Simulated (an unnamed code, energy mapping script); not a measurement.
**MnAu: J from the energies of magnetic orders**

How strongly do the moments of MnAu couple under PBE? The plan is to run several orders and fit a Heisenberg model.

Program: the unnamed code. Level of theory: PBE; plane waves, collinear spin, no spin–orbit coupling. Results are calculated unless marked as measured.

This is a report of a sequence of runs, with most program output left out.

In doubt: warnings of the run leave room for a lower electronic state (steps 3, 6, 7, 9), so energies may not be the lowest and differences between runs may mislead.

### 1. Set-up

The structure is cubic, space group Pm-3m (No. 221). Conventional cell: a = 3.208 Å, b = 3.208 Å, c = 3.208 Å, α = 90.00°, β = 90.00°, γ = 90.00°. Nearest to Mn lie 8 Au at 2.78 Å. Au has 8 Mn at 2.78 Å nearest. Farther neighbours are not listed.

The cell comes from a database of computed structures, and need not be the one that the compound takes in experiment.

A plain semilocal functional is the cheapest rung. It tends to spread open shells too far.

### 2. A first run with parallel moments

One run in the crystal's own cell, under PBE with U = 3.6 eV on Mn d, ortho-atomic projectors, shows which elements keep a moment. Transition or f elements with 0.3 μB or more enter the spin model; moments induced on other atoms do not.

Contents of input.yaml:

```yaml
crystal:
  lattice:
    - [3.20775807, 0.0, 0.0]
    - [0.0, 3.20775807, 0.0]
    - [0.0, 0.0, 3.20775807]
  atoms:
    - { symbol: Mn, position: [0.5, 0.5, 0.5], spin: 3.5 }
    - { symbol: Au, position: [0.0, 0.0, 0.0] }
magnetization:
  spin_polarized: true
kpoints:
  mp_grid: { grid: [12, 12, 12] }
hamiltonian:
  xc: pbe
  hubbard:
    sites: [{ species: Mn, l: d, u_eff: 3.6 }]
    projectors: ortho-atomic
scf:
  occupations: { method: fermi_dirac, width: 0.1 }
output:
  eigenvalues: true
```

The run is started by

```sh
dft run input.yaml --threads 4 --pin off --max-ram 8192MiB --backend cpu --events-out ev --progress --plain --runs-dir out
```

Elapsed: 3.9 s, on 4 threads of Arm Neoverse V1, shared host; peak memory 0.42 GiB; 14 s of CPU time.

Spin moment in the sphere by atom:

```tsv
atom	spin moment in the sphere (μB)
Mn1	4.36
Au2	0.08
```

The run ends ferromagnetic; Mn carries the moments.

### 3. Run 1 (parallel; cell A, 4 atoms)

The parallel order is the zero of energy for this cell and mesh.

Contents of input.yaml:

```yaml
crystal:
  lattice:
    - [3.20775807, 0.0, 0.0]
    - [0.0, 3.20775807, 0.0]
    - [0.0, 0.0, 6.41551614]
  atoms:
    - { symbol: Mn, position: [0.5, 0.5, 0.25], spin: 3.5 }
    - { symbol: Mn, position: [0.5, 0.5, 0.75], spin: 3.5 }
    - { symbol: Au, position: [0.0, 0.0, 0.0] }
    - { symbol: Au, position: [0.0, 0.0, 0.5] }
magnetization:
  spin_polarized: true
kpoints:
  mp_grid: { grid: [12, 12, 6] }
hamiltonian:
  xc: pbe
scf:
  occupations: { method: fermi_dirac, width: 0.1 }
output:
  eigenvalues: true
  write_density: true
  write_potential: true
  elf: true
  volumetric_format: npy
```

Run time: 14 s. Hardware: 4 threads; peak memory 0.72 GiB; 55 s of CPU time.

Spin moment in the sphere by atom:

```tsv
atom	spin moment in the sphere (μB)
Mn1	3.92
Mn2	3.92
Au3	0.10
Au4	0.10
```

The run ends ferromagnetic.

Spin density in the ac plane at fractional y = 0.000, with atoms of Au within 0.2 Å of it.

Ten even steps from '0' (-0.013 e/Å³) to '9' (0.065 e/Å³), each cell a mean:
```
89984100000014899
89852000000002589
54321001111001234
10000112222110000
00000123333210000
00001123443211000
00001123333211000
00000112222110000
33210001111000123
88742000000002478
89984100000014899
77985100000015897
78984100000014898
89852000000002589
54321001111001234
11000112222110001
00001123333211000
00001123443211000
00001123333211000
00000112222110000
33210011111100123
88742000000002478
89984100000014899
77985100000015897
```
Columns run along a (3.2 Å), rows up along c (6.4 Å). Atoms in or near the plane, at fractional coordinates: Au at (0.00, 0.00), Au at (0.00, 0.50).

ELF in the ac plane at fractional y = 0.000, with atoms of Au within 0.2 Å of it. It is the smooth field of the valence electrons, not physical close to the nuclei.

Values, 24 rows by 14 columns, each cell a mean:
```
0.70 0.65 0.57 0.50 0.37 0.27 0.23 0.22 0.24 0.29 0.40 0.51 0.58 0.66
0.60 0.57 0.51 0.43 0.33 0.27 0.25 0.24 0.25 0.28 0.34 0.44 0.52 0.58
0.49 0.46 0.41 0.34 0.30 0.28 0.26 0.25 0.26 0.28 0.30 0.35 0.42 0.47
0.33 0.32 0.30 0.29 0.29 0.27 0.25 0.24 0.25 0.28 0.29 0.29 0.30 0.32
0.25 0.25 0.26 0.27 0.27 0.25 0.22 0.21 0.22 0.25 0.27 0.27 0.26 0.25
0.21 0.22 0.23 0.25 0.25 0.23 0.20 0.18 0.20 0.23 0.25 0.25 0.23 0.22
0.23 0.24 0.25 0.26 0.26 0.24 0.21 0.20 0.21 0.24 0.26 0.26 0.25 0.23
0.30 0.29 0.28 0.28 0.28 0.27 0.24 0.23 0.24 0.27 0.28 0.28 0.28 0.29
0.46 0.43 0.38 0.32 0.29 0.28 0.26 0.25 0.26 0.28 0.30 0.33 0.39 0.44
0.57 0.54 0.48 0.40 0.31 0.27 0.25 0.24 0.26 0.28 0.33 0.41 0.49 0.55
0.67 0.63 0.56 0.48 0.36 0.27 0.24 0.22 0.24 0.28 0.39 0.49 0.57 0.64
0.77 0.69 0.60 0.52 0.39 0.27 0.23 0.21 0.23 0.29 0.42 0.53 0.61 0.71
0.71 0.65 0.58 0.50 0.38 0.27 0.23 0.22 0.24 0.29 0.40 0.51 0.59 0.67
0.59 0.56 0.51 0.42 0.33 0.27 0.25 0.24 0.25 0.28 0.34 0.44 0.52 0.57
0.49 0.46 0.40 0.34 0.30 0.28 0.26 0.25 0.26 0.28 0.30 0.35 0.41 0.47
0.35 0.33 0.30 0.29 0.29 0.28 0.25 0.24 0.25 0.28 0.29 0.29 0.31 0.33
0.24 0.24 0.25 0.27 0.27 0.24 0.22 0.21 0.22 0.25 0.27 0.26 0.25 0.24
0.21 0.22 0.23 0.25 0.25 0.23 0.20 0.18 0.20 0.23 0.25 0.25 0.23 0.22
0.23 0.24 0.25 0.26 0.26 0.24 0.21 0.20 0.21 0.24 0.26 0.26 0.25 0.23
0.31 0.30 0.29 0.28 0.29 0.27 0.24 0.23 0.25 0.27 0.29 0.28 0.29 0.30
0.45 0.42 0.37 0.32 0.29 0.28 0.26 0.25 0.26 0.28 0.29 0.32 0.38 0.43
0.57 0.54 0.48 0.40 0.32 0.27 0.25 0.24 0.26 0.28 0.33 0.42 0.50 0.55
0.68 0.63 0.56 0.48 0.36 0.27 0.23 0.22 0.24 0.28 0.39 0.50 0.57 0.64
0.77 0.69 0.60 0.52 0.39 0.27 0.23 0.21 0.23 0.29 0.42 0.53 0.61 0.71
```
Columns run along a (3.2 Å), rows up along c (6.4 Å). Atoms in or near the plane, at fractional coordinates: Au at (0.00, 0.00), Au at (0.00, 0.50).

### 4. Compensated +− start in cell A (4 atoms)

This order reverses 2 of the 6 neighbours at 3.21 Å, 8 of the 12 neighbours at 4.54 Å and 8 of the 8 neighbours at 5.56 Å, counted for an average magnetic atom.

Changes to input.yaml since step 3:

```diff
@@ -7,3 +7,3 @@
     - { symbol: Mn, position: [0.5, 0.5, 0.25], spin: 3.5 }
-    - { symbol: Mn, position: [0.5, 0.5, 0.75], spin: 3.5 }
+    - { symbol: Mn, position: [0.5, 0.5, 0.75], spin: -3.5 }
     - { symbol: Au, position: [0.0, 0.0, 0.0] }
```

Run time: 16 s. Hardware: 4 threads; peak memory 0.74 GiB.

Spin moment in the sphere by atom:

```tsv
atom	spin moment in the sphere (μB)
Mn1	3.93
Mn2	-3.93
Au3	0.00
Au4	0.00
```

The run ends antiferromagnetic, 105.41 meV a magnetic atom below the parallel order of its cell (energies taken at zero occupation width, not the printed F).

Spin density in the ac plane at fractional y = 0.000, with atoms of Au within 0.2 Å of it.

Values in units of 1e-2 e/Å³, 24 rows by 14 columns, each cell a mean:
```
 1.9 -0.6 -1.4  0.5  1.3  0.9  0.5  0.4  0.5  1.0  1.3  0.2 -1.6 -0.2
 1.5  0.2  0.4  1.9  2.1  1.2  0.7  0.5  0.7  1.4  2.1  1.7  0.2  0.4
 0.3  0.7  1.6  2.2  1.8  0.9  0.3  0.1  0.4  1.1  1.9  2.2  1.4  0.6
 0.6  1.0  1.5  1.5  0.9  0.0 -0.6 -0.9 -0.6  0.2  1.1  1.5  1.4  0.9
 1.1  1.2  1.2  0.9  0.2 -0.8 -1.6 -1.8 -1.5 -0.6  0.4  1.0  1.2  1.1
 1.2  1.2  1.1  0.6 -0.2 -1.3 -2.1 -2.4 -2.0 -1.0  0.0  0.7  1.1  1.2
 1.1  1.2  1.1  0.8  0.0 -1.0 -1.8 -2.1 -1.7 -0.8  0.2  0.9  1.1  1.2
 0.8  1.1  1.4  1.3  0.7 -0.2 -0.9 -1.2 -0.9  0.0  0.8  1.3  1.3  1.0
 0.3  0.7  1.6  2.1  1.6  0.8  0.1 -0.1  0.2  1.0  1.8  2.1  1.5  0.6
 1.1  0.4  1.0  2.2  2.1  1.2  0.6  0.4  0.7  1.4  2.2  2.0  0.7  0.5
 2.0 -0.4 -1.0  0.9  1.6  1.0  0.6  0.5  0.6  1.2  1.6  0.5 -1.3  0.0
 0.3 -0.2 -0.3  0.0  0.1  0.1  0.1  0.1  0.1  0.1  0.1 -0.1 -0.3 -0.1
-1.8  0.6  1.3 -0.4 -1.2 -0.8 -0.5 -0.4 -0.5 -0.9 -1.2 -0.1  1.5  0.2
-1.5 -0.3 -0.5 -1.9 -2.1 -1.2 -0.7 -0.5 -0.7 -1.4 -2.1 -1.7 -0.3 -0.4
-0.3 -0.7 -1.6 -2.2 -1.8 -0.9 -0.3 -0.1 -0.3 -1.1 -1.9 -2.2 -1.5 -0.6
-0.6 -1.0 -1.5 -1.6 -1.0 -0.1  0.5  0.8  0.5 -0.3 -1.2 -1.6 -1.4 -0.9
-1.1 -1.2 -1.2 -0.9 -0.1  0.9  1.6  1.9  1.6  0.6 -0.3 -0.9 -1.2 -1.2
-1.2 -1.2 -1.1 -0.6  0.2  1.3  2.1  2.4  2.0  1.0  0.0 -0.7 -1.1 -1.2
-1.1 -1.2 -1.1 -0.8  0.0  1.0  1.8  2.1  1.7  0.8 -0.2 -0.9 -1.1 -1.2
-0.8 -1.0 -1.4 -1.3 -0.8  0.1  0.8  1.1  0.8 -0.1 -0.9 -1.4 -1.3 -1.0
-0.3 -0.8 -1.6 -2.0 -1.6 -0.7 -0.1  0.2 -0.1 -0.9 -1.7 -2.0 -1.5 -0.6
-1.1 -0.4 -0.9 -2.2 -2.1 -1.2 -0.6 -0.4 -0.7 -1.4 -2.2 -2.0 -0.7 -0.5
-2.0  0.4  1.1 -0.8 -1.5 -1.0 -0.6 -0.5 -0.6 -1.1 -1.5 -0.5  1.3  0.1
-0.5  0.2  0.5  0.0 -0.3 -0.2 -0.1 -0.1 -0.1 -0.2 -0.3  0.0  0.5  0.1
```
Columns run along a (3.2 Å), rows up along c (6.4 Å). Atoms in or near the plane, at fractional coordinates: Au at (0.00, 0.00), Au at (0.00, 0.50).

ELF in the ac plane at fractional y = 0.000, with atoms of Au within 0.2 Å of it. It is the smooth field of the valence electrons, not physical close to the nuclei.

Values, 24 rows by 14 columns, each cell a mean:
```
0.70 0.65 0.57 0.50 0.38 0.27 0.23 0.21 0.23 0.29 0.40 0.51 0.58 0.66
0.60 0.57 0.51 0.42 0.33 0.27 0.24 0.23 0.25 0.28 0.35 0.44 0.52 0.58
0.50 0.47 0.40 0.34 0.30 0.28 0.26 0.25 0.26 0.29 0.30 0.35 0.42 0.47
0.34 0.32 0.30 0.29 0.29 0.27 0.25 0.24 0.25 0.28 0.29 0.29 0.30 0.32
0.24 0.25 0.26 0.27 0.27 0.25 0.22 0.20 0.22 0.25 0.27 0.27 0.25 0.25
0.21 0.21 0.23 0.25 0.25 0.22 0.19 0.18 0.20 0.23 0.25 0.25 0.23 0.21
0.23 0.23 0.25 0.26 0.26 0.24 0.21 0.19 0.21 0.24 0.26 0.26 0.24 0.23
0.30 0.29 0.28 0.28 0.29 0.27 0.24 0.23 0.24 0.27 0.29 0.28 0.28 0.29
0.46 0.43 0.38 0.32 0.30 0.28 0.26 0.25 0.26 0.29 0.30 0.33 0.39 0.44
0.57 0.54 0.48 0.40 0.32 0.27 0.25 0.24 0.25 0.28 0.33 0.41 0.49 0.55
0.67 0.63 0.56 0.48 0.36 0.27 0.23 0.22 0.24 0.29 0.39 0.49 0.57 0.64
0.77 0.69 0.60 0.52 0.40 0.27 0.22 0.21 0.23 0.30 0.42 0.53 0.61 0.71
0.71 0.66 0.58 0.50 0.38 0.27 0.23 0.21 0.23 0.29 0.40 0.51 0.59 0.67
0.60 0.56 0.50 0.42 0.33 0.27 0.24 0.23 0.25 0.28 0.34 0.44 0.51 0.57
0.49 0.46 0.40 0.34 0.30 0.28 0.26 0.25 0.26 0.29 0.30 0.35 0.41 0.47
0.35 0.33 0.30 0.29 0.29 0.28 0.25 0.24 0.25 0.28 0.29 0.29 0.31 0.34
0.24 0.24 0.25 0.27 0.27 0.24 0.21 0.20 0.22 0.25 0.27 0.26 0.25 0.24
0.21 0.22 0.23 0.25 0.25 0.22 0.19 0.18 0.20 0.23 0.25 0.25 0.23 0.21
0.23 0.23 0.25 0.26 0.26 0.24 0.21 0.19 0.21 0.24 0.26 0.26 0.24 0.23
0.31 0.30 0.29 0.28 0.29 0.27 0.24 0.23 0.24 0.28 0.29 0.28 0.29 0.30
0.45 0.42 0.37 0.32 0.29 0.28 0.26 0.25 0.26 0.29 0.30 0.32 0.38 0.43
0.58 0.54 0.48 0.40 0.32 0.27 0.25 0.23 0.25 0.28 0.33 0.41 0.49 0.55
0.68 0.63 0.56 0.48 0.37 0.27 0.23 0.22 0.24 0.29 0.39 0.50 0.57 0.64
0.77 0.70 0.60 0.52 0.40 0.27 0.22 0.21 0.23 0.30 0.42 0.53 0.61 0.71
```
Columns run along a (3.2 Å), rows up along c (6.4 Å). Atoms in or near the plane, at fractional coordinates: Au at (0.00, 0.00), Au at (0.00, 0.50).

### 5. Run 3 (parallel; cell B, 4 atoms)

The parallel order again, as the reference for this cell.

This run holds the same structure in another cell (b 3.208 → 4.536 Å, c 6.416 → 4.536 Å).

input.yaml, the sections that differ from step 4:

```yaml
crystal:
  lattice:
    - [-3.20775807, 0.0, 0.0]
    - [0.0, 3.20775807, 3.20775807]
    - [0.0, 3.20775807, -3.20775807]
  atoms:
    - { symbol: Mn, position: [0.5, 0.5, 0.0], spin: 3.5 }
    - { symbol: Mn, position: [0.5, 0.0, 0.5], spin: 3.5 }
    - { symbol: Au, position: [0.0, 0.0, 0.0] }
    - { symbol: Au, position: [0.0, 0.5, 0.5] }
kpoints:
  mp_grid: { grid: [12, 9, 9] }
output:
  eigenvalues: true
# magnetization, hamiltonian, scf: as in step 4
```

Wall time 13 s (4 threads); peak memory 0.69 GiB.

The run ends ferromagnetic. For each magnetic atom its energy differs from the parallel run of the first cell by -1.42 meV, an error that one common reference would have brought in.

### 6. Order 4: compensated +−, cell B of 4 atoms

This order reverses 4 of the 6 neighbours at 3.21 Å, 8 of the 12 neighbours at 4.54 Å and 0 of the 8 neighbours at 5.56 Å, counted for an average magnetic atom.

Changes to input.yaml since step 5:

```diff
@@ -7,3 +7,3 @@
     - { symbol: Mn, position: [0.5, 0.5, 0.0], spin: 3.5 }
-    - { symbol: Mn, position: [0.5, 0.0, 0.5], spin: 3.5 }
+    - { symbol: Mn, position: [0.5, 0.0, 0.5], spin: -3.5 }
     - { symbol: Au, position: [0.0, 0.0, 0.0] }
```

It took 8 s on 4 threads; peak memory 0.68 GiB; 30 s of CPU time.

The run ends antiferromagnetic, 87.09 meV a magnetic atom above the parallel order of its cell (energies taken at zero occupation width, not the printed F).

### 7. Parallel start in cell C (4 atoms)

This run holds the same structure in another cell (a 3.208 → 4.536 Å, α 90.0 → 60.0°, β 90.0 → 60.0°, γ 90.0 → 60.0°).

input.yaml, the sections that differ from step 6:

```yaml
crystal:
  lattice:
    - [-3.20775807, 0.0, -3.20775807]
    - [0.0, -3.20775807, -3.20775807]
    - [-3.20775807, -3.20775807, 0.0]
  atoms:
    - { symbol: Mn, position: [0.25, 0.25, 0.25], spin: 3.5 }
    - { symbol: Mn, position: [0.75, 0.75, 0.75], spin: 3.5 }
    - { symbol: Au, position: [0.5, 0.5, 0.5] }
    - { symbol: Au, position: [0.0, 0.0, 0.0] }
kpoints:
  mp_grid: { grid: [10, 10, 10] }
# magnetization, hamiltonian, scf, output: as in step 6
```

Wall time 5.6 s (4 threads); peak memory 0.52 GiB; 21 s of CPU time.

The run ends ferromagnetic. For each magnetic atom its energy differs from the parallel run of the first cell by -0.81 meV, an error that one common reference would have brought in.

### 8. Run 6 (compensated +−; cell C, 4 atoms)

This order reverses 6 of the 6 neighbours at 3.21 Å, 0 of the 12 neighbours at 4.54 Å and 8 of the 8 neighbours at 5.56 Å, counted for an average magnetic atom.

Changes to input.yaml since step 7:

```diff
@@ -7,3 +7,3 @@
     - { symbol: Mn, position: [0.25, 0.25, 0.25], spin: 3.5 }
-    - { symbol: Mn, position: [0.75, 0.75, 0.75], spin: 3.5 }
+    - { symbol: Mn, position: [0.75, 0.75, 0.75], spin: -3.5 }
     - { symbol: Au, position: [0.5, 0.5, 0.5] }
```

Elapsed: 4 s, on 4 threads; peak memory 0.52 GiB; 14 s of CPU time.

The run ends antiferromagnetic, 100.34 meV a magnetic atom below the parallel order of its cell (energies taken at zero occupation width, not the printed F).

### 9. Parallel start in cell D (6 atoms)

Contents of input.yaml:

```yaml
crystal:
  lattice:
    - [3.20775807, 0.0, 3.20775807]
    - [0.0, -3.20775807, -3.20775807]
    - [3.20775807, 3.20775807, -3.20775807]
  atoms:
    - { symbol: Mn, position: [0.333333333, 0.666666667, 0.166666667], spin: 3.5 }
    - { symbol: Mn, position: [0.666666667, 0.333333333, 0.833333333], spin: 3.5 }
    - { symbol: Mn, position: [0.0, 0.0, 0.5], spin: 3.5 }
    - { symbol: Au, position: [0.0, 0.0, 0.0] }
    - { symbol: Au, position: [0.333333333, 0.666666667, 0.666666667] }
    - { symbol: Au, position: [0.666666667, 0.333333333, 0.333333333] }
magnetization:
  spin_polarized: true
kpoints:
  mp_grid: { grid: [10, 10, 7] }
hamiltonian:
  xc: pbe
scf:
  occupations: { method: fermi_dirac, width: 0.1 }
output:
  eigenvalues: true
```

Run time: 24 s. Hardware: 4 threads; peak memory 0.99 GiB.

The run ends ferromagnetic. For each magnetic atom its energy differs from the parallel run of the first cell by 0.27 meV, an error that one common reference would have brought in.

(Part 1 of 2 ends here.)

[Logs and program files are shortened in this print: banners, set-up blocks, solver, clock and traceback lines can be left out without a mark of their own.]

[Logs are printed without paths, hosts, clocks, repeated set-up lines and the standing remarks that a program may print on its own settings, such as how far it seeks lower states.]

[Hosts, paths, dates, database ids (printed as entryN), source tags and the programs' standing remarks are cut or masked in the printed files.]

[Where a cell is said to come from a database of computed structures, the database is the Materials Project.]
